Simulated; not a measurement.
# One crystal, many levels of theory: SrSnO3 (Pm-3m), part 2 of 2

Wanted: a ladder of band gaps for SrSnO3 (Pm-3m), from density functionals to G0W0.

Density functionals, hybrids and G0W0, plane waves, PAW. Known limits of the many-body steps: finite bands, screening cutoff and k mesh; no spin-orbit coupling in G0W0.

So far. Step 6 (PBE0 on the 4×4×4 mesh): Over mesh and listed points the gap is 4.257 eV, from k = (0.500, 0.500, 0.500) to k = Γ. The least direct gap found is 5.096 eV, at k = Γ. PBE0 against HSE06: 4.257 − 3.525 = +0.732 eV, with the same mesh, files and cutoff, and both edges at the same k points. Step 7 (G0W0@LDA, 4×4×4 mesh, 516 empty bands, screening to 230 …): Over 6 of 10 irreducible mesh points the G0W0 gap is 3.487 eV, from k = (-0.500, -0.500, -0.500) to k = Γ.

The database entry behind the starting cell is an old determination (1946), so it need not match the best structure at ambient conditions.

In doubt: masses and optical values from hybrid runs of this build are listed as unsure (steps 8, 9), which bears on the screening that GW takes from such a start.

### 8. G0W0@HSE06, 4×4×4 mesh, 516 empty bands, screening to 230 eV

This step: G0W0 on HSE06, plane waves, PAW.

input.yaml

```yaml
crystal:
  lattice:
    - [4.0254, 0.0, 0.0]
    - [0.0, 4.0254, 0.0]
    - [0.0, 0.0, 4.0254]
  atoms:
    - { symbol: Sr, position: [0.5, 0.5, 0.5] }
    - { symbol: Sn, position: [0.0, 0.0, 0.0] }
    - { symbol: O, position: [0.5, 0.0, 0.0] }
    - { symbol: O, position: [0.0, 0.5, 0.0] }
    - { symbol: O, position: [0.0, 0.0, 0.5] }
kpoints:
  mp_grid: { grid: [4, 4, 4] }
hamiltonian:
  xc: hse06
scf:
  occupations: { method: fixed }
gw:
  n_empty_bands: 516
  ecut_chi: 230.0
  qp_bands: [v2, c2]
  qp_kpoints: band_edges
  screening: { model: contour_deformation }
```

Run with:

```console
$ dft run input.yaml --threads 3 --pin off --max-ram 92160MiB --backend cuda --events-out ev --progress --plain --runs-dir out --devices 1 --max-vram 13GiB  # rebuilt from the run's record
```

Numbers of over 12 decimals in the logs are rounded to 6 here.

Output:

```text
GPUs: using 1 of 1 available (devices: 1).
[...]
GPU FFT provider: cuFFT
GPU libraries: cuBLAS 13.8.2, cuFFT 12.4.0, cuSOLVER 12.3.4
Crystal: 5 atoms, lattice volume = 65.227 Å³
Basis set: ecut = 420 eV, 1309 PW (Γ)
Bands: 26, of which v1, the nominal top of the filled ones, is band 21 counted from 1 (20 counted from 0)
Symmetry: 48 space group operations
[...]
k-points: 10 of 64
[...]
3    22     15.2749   -14.2438    -4.1946   -19.0330  0.8394    15.8713    15.8694  root
     3    23     17.0448    -7.1370    -4.2293   -11.9824  0.8589    17.6633    17.6609  root
[...]
9    20      8.7328   -26.4499     3.9676   -22.0864  0.7945     8.3356     8.3369  root
     9    21      8.7328   -26.4499     3.9676   -22.0864  0.7945     8.3356     8.3369  root
     9    22     16.1613    -8.1439    -4.2098   -12.9251  0.8611    16.7344    16.7326  root
     9    23     16.1613    -8.1439    -4.2098   -12.9251  0.8611    16.7344    16.7326  root
[key lines of the parts left out:]
Free energy (F): -11280.342701 eV
Fermi energy:    8.732791 eV
```

Wall time 42 s (1 × NVIDIA H100 80GB HBM3 (shared by 6 runs) with 3 threads of AMD EPYC 7R13 (Zen 3), shared host); peak memory 1.8 GiB.

This step gave:

```
bands summed                                    : 537
RPA ε∞ on this mesh (eigenvalues)               : 3.254, 3.254, 3.254
plane waves in the screening matrix             : 485
G0W0 gap over the corrected points              : 4.368 eV
k of the valence top                            : -0.5, -0.5, -0.5
k of the conduction bottom                      : 0, 0, 0
starting gap on the mesh                        : 3.525 eV
Z at the valence top                            : 0.7945
Z at the conduction bottom                      : 0.8549
least direct G0W0 gap over the corrected points : 5.229 eV
```

Over 7 of 10 irreducible mesh points the G0W0 gap is 4.368 eV, from k = (-0.500, -0.500, -0.500) to k = Γ. The HSE06 gap of this run on the mesh is 3.525 eV. The two states that bound the G0W0 gap lie that far apart at the start, so the correction of the gap is 4.368 − 3.525 = +0.843 eV. G0W0@HSE06 against G0W0@LDA with 537 bands: 4.368 − 3.487 = +0.881 eV, with the same mesh, files and cutoffs, and both edges at the same k points.

### 9. G0W0@PBE0, 4×4×4 mesh, 516 empty bands, screening to 230 eV

This step: G0W0 on PBE0, plane waves, PAW.

Edit input.yaml of step 8 so:

```diff
@@ -14,3 +14,3 @@
 hamiltonian:
-  xc: hse06
+  xc: pbe0
 scf:
```

Output:

```text
GPUs: using 1 of 1 available (devices: 1).
[...]
GPU FFT provider: cuFFT
GPU libraries: cuBLAS 13.8.2, cuFFT 12.4.0, cuSOLVER 12.3.4
Crystal: 5 atoms, lattice volume = 65.227 Å³
Basis set: ecut = 420 eV, 1309 PW (Γ)
Bands: 26, of which v1, the nominal top of the filled ones, is band 21 counted from 1 (20 counted from 0)
Symmetry: 48 space group operations
[...]
k-points: 10 of 64
[...]
3    22     15.6452   -14.2267    -4.1114   -18.6509  0.8476    15.9583    15.9578  root
     3    23     17.4115    -7.1184    -4.1222   -11.5913  0.8665    17.7629    17.7622  root
[...]
9    20      8.3379   -26.4514     3.8298   -22.4883  0.8044     8.2045     8.2046  root
     9    21      8.3379   -26.4514     3.8298   -22.4883  0.8044     8.2045     8.2046  root
     9    22     16.5219    -8.1385    -4.1121   -12.5573  0.8682    16.8290    16.8285  root
     9    23     16.5219    -8.1385    -4.1121   -12.5573  0.8682    16.8290    16.8285  root
[key lines of the parts left out:]
Free energy (F): -11279.694401 eV
Fermi energy:    8.337896 eV
```

The job ended after 36 s (1 × NVIDIA H100 80GB HBM3 (shared by 6 runs) with 3 threads; peak memory 1.8 GiB).

This step gave:

```yaml
bands_summed: 537
rpa_eps_infinity_on_this_mesh_eigenvalues: 3.108, 3.108, 3.108
plane_waves_in_the_screening_matrix: 485
g0w0_gap_over_the_corrected_points: 4.574 eV
k_of_the_valence_top: -0.5, -0.5, -0.5
k_of_the_conduction_bottom: 0, 0, 0
starting_gap_on_the_mesh: 4.257 eV
z_at_the_valence_top: 0.8044
z_at_the_conduction_bottom: 0.8620
least_direct_g0w0_gap_over_the_corrected_points: 5.437 eV
```

Over 7 of 10 irreducible mesh points the G0W0 gap is 4.574 eV, from k = (-0.500, -0.500, -0.500) to k = Γ. The PBE0 gap of this run on the mesh is 4.257 eV. The two states that bound the G0W0 gap lie that far apart at the start, so the correction of the gap is 4.574 − 4.257 = +0.317 eV. G0W0@PBE0 against G0W0@HSE06 with 537 bands: 4.574 − 4.368 = +0.206 eV, with the same mesh, files and cutoffs, and both edges at the same k points. The program's warnings for this run: coarse exchange mesh.

### 10. All levels together

Each gap is the least one over the points named; times are wall times on shared hosts, not benchmarks. A G0W0 time includes the run's own self-consistent start. Runs with listed points see these and the mesh alone, so an edge that moves elsewhere is missed. Rows marked * are further runs, not shown as steps, whose inputs differ from the G0W0 step on the same start in the columns given; solver thresholds can differ too. Symmetry makes (0.500, 0.500, 0.500) and (-0.500, -0.500, -0.500) one point.

| level | mesh | files, cutoff | bands summed, screening | points | gap (eV) | valence top | conduction bottom | least direct gap (eV) | time |
| --- | --- | --- | --- | --- | --- | --- | --- | --- | --- |
| LDA | 6×6×6 | soft_2 PAW, 420 eV | - | mesh and path | 1.624 | (0.500, 0.500, 0.500) | Γ | 2.486 | 6.3 s |
| LDA+SOC | 6×6×6 | soft_2 PAW, 420 eV | - | mesh and listed points | 1.625 | (0.500, 0.500, 0.500) | Γ | 2.469 | 5 s |
| r2SCAN | 6×6×6 | soft_2 PAW, 500 eV | - | mesh and listed points | 2.554 | (0.500, 0.500, 0.500) | Γ | 3.402 | 7 s |
| HSE06 | 4×4×4 | soft_2 PAW, 420 eV | - | mesh and listed points | 3.525 | (0.500, 0.500, 0.500) | Γ | 4.364 | 10 s |
| PBE0 | 4×4×4 | soft_2 PAW, 420 eV | - | mesh and listed points | 4.257 | (0.500, 0.500, 0.500) | Γ | 5.096 | 11 s |
| G0W0@LDA* | 4×4×4 | soft_2 PAW, 420 eV | 105, 69 eV | 6 of 10 irreducible mesh points | 3.482 | (-0.500, -0.500, -0.500) | Γ | 4.328 | 7.9 s |
| G0W0@LDA* | 4×4×4 | soft_2 PAW, 420 eV | 261, 138 eV | 6 of 10 irreducible mesh points | 3.453 | (-0.500, -0.500, -0.500) | Γ | 4.312 | 11 s |
| G0W0@LDA | 4×4×4 | soft_2 PAW, 420 eV | 537, 230 eV | 6 of 10 irreducible mesh points | 3.487 | (-0.500, -0.500, -0.500) | Γ | 4.337 | 16 s |
| G0W0@HSE06 | 4×4×4 | soft_2 PAW, 420 eV | 537, 230 eV | 7 of 10 irreducible mesh points | 4.368 | (-0.500, -0.500, -0.500) | Γ | 5.229 | 42 s |
| G0W0@PBE0 | 4×4×4 | soft_2 PAW, 420 eV | 537, 230 eV | 7 of 10 irreducible mesh points | 4.574 | (-0.500, -0.500, -0.500) | Γ | 5.437 | 36 s |

### 11. Summary of results

```json
{"LDA, over mesh and path": "1.624 eV", "LDA+SOC, over mesh and listed points": "1.625 eV", "r2SCAN, over mesh and listed points": "2.554 eV", "HSE06, over mesh and listed points": "3.525 eV", "PBE0, over mesh and listed points": "4.257 eV", "G0W0@LDA (537 bands, 4×4×4), over 6 of 10 irreducible mesh points": "3.487 eV", "G0W0@HSE06, over 7 of 10 irreducible mesh points": "4.368 eV", "G0W0@PBE0, over 7 of 10 irreducible mesh points": "4.574 eV", "known limits": "finite bands, screening cutoff and k mesh; no spin-orbit coupling in G0W0"}
```

The rows run from 1.624 eV (LDA) to 4.574 eV (G0W0@PBE0). They differ in mesh, plane-wave cutoff, bands and screening cutoff of G0W0 and the points over which the gap was sought as well as in level, so only pairs that share these are like for like. LDA+SOC against LDA: 1.625 − 1.624 = +0.001 eV, with the same mesh, set of files (read in its fully relativistic form for the spin-orbit run) and cutoff, and both edges at the same k points. The spin-orbit run sees mesh and listed points alone, so its gap is an upper bound: the coupling can move an edge off these points, and the change over the zone, its sign included where it is small, is not known. PBE0 against HSE06: 4.257 − 3.525 = +0.732 eV, with the same mesh, files and cutoff, and both edges at the same k points. G0W0@HSE06 against G0W0@LDA with 537 bands: 4.368 − 3.487 = +0.881 eV, with the same mesh, files and cutoffs, and both edges at the same k points. G0W0@PBE0 against G0W0@HSE06 with 537 bands: 4.574 − 4.368 = +0.206 eV, with the same mesh, files and cutoffs, and both edges at the same k points. G0W0@LDA (537 bands, 4×4×4) moves the gap of its own start on the mesh by 3.487 − 1.622 = +1.865 eV, between the same two levels. Both edges that LDA shows over mesh and path lie at k points where levels were corrected. Levels at other points were not corrected, so a lower G0W0 gap elsewhere in the zone is not ruled out. G0W0@HSE06 moves the gap of its own start on the mesh by 4.368 − 3.525 = +0.843 eV, between the same two levels. Both edges that HSE06 shows over mesh and listed points lie at k points where levels were corrected. Levels at other points were not corrected, so a lower G0W0 gap elsewhere in the zone is not ruled out. G0W0@PBE0 moves the gap of its own start on the mesh by 4.574 − 4.257 = +0.317 eV, between the same two levels. Both edges that PBE0 shows over mesh and listed points lie at k points where levels were corrected. Levels at other points were not corrected, so a lower G0W0 gap elsewhere in the zone is not ruled out. What spin-orbit coupling does to the G0W0 levels was not computed, so no sum with the G0W0 gap is formed. For G0W0@LDA: from 105 bands and 69 eV to 537 bands and 230 eV the gap moves by 3.487 − 3.482 = +0.005 eV (rung by rung 3.482, 3.453, 3.487 eV); bands and screening cutoff rise together, so their parts are not told apart. The gap turns back along the series (3.482, 3.453, 3.487 eV), so no line is drawn and the limit is not known. The other G0W0 rows are shown at one basis each (537 bands), so their distance from the limit is not known here. For G0W0@PBE0: the program's warnings for this run: coarse exchange mesh. The G0W0 runs are scalar-relativistic. This is the ideal cubic cell; tilts or off-centring, which many perovskites show locally, are not in it. No pair of G0W0 runs that differ in the mesh alone is shown (4×4×4 is a supercell whose nearest images lie 16 Å apart), so the error from the mesh is not known here. G0W0@LDA runs of this series with other atomic data on the same mesh, not shown as steps, give 3.668 eV (hard PAW, 930 eV, 790 bands, screening to 299 eV); where bands and cutoffs differ too, the part of the files is not isolated.

[Paths, hosts, dates, memory and timing lines, banners, echoed tables and standing remarks are left out of the program output.]

[Logs are printed without paths, hosts, clocks, repeated set-up lines and the standing remarks that a program may print on its own settings, such as how far it seeks lower states.]

[Runs of the session that timed out or met a known fault of the program may be left out.]

[Cells called generated may have been cut or substituted from an entry of the Crystallography Open Database or the Materials Project.]

[Hosts, paths, dates, database ids (printed as entryN), source tags and the programs' standing remarks are cut or masked in the printed files.]

[Where an RPA ε∞ is given, it is that of the G0W0 mesh and is not shown converged in it. Names of k-points follow the symmetry that the program found, which can be lower than the space group named. Band edges on a path are those of the sampled points; other points can move an edge, and change direct to indirect where valleys lie close.]

[Hybrid gaps are those of their k-mesh and are not shown converged in it.]
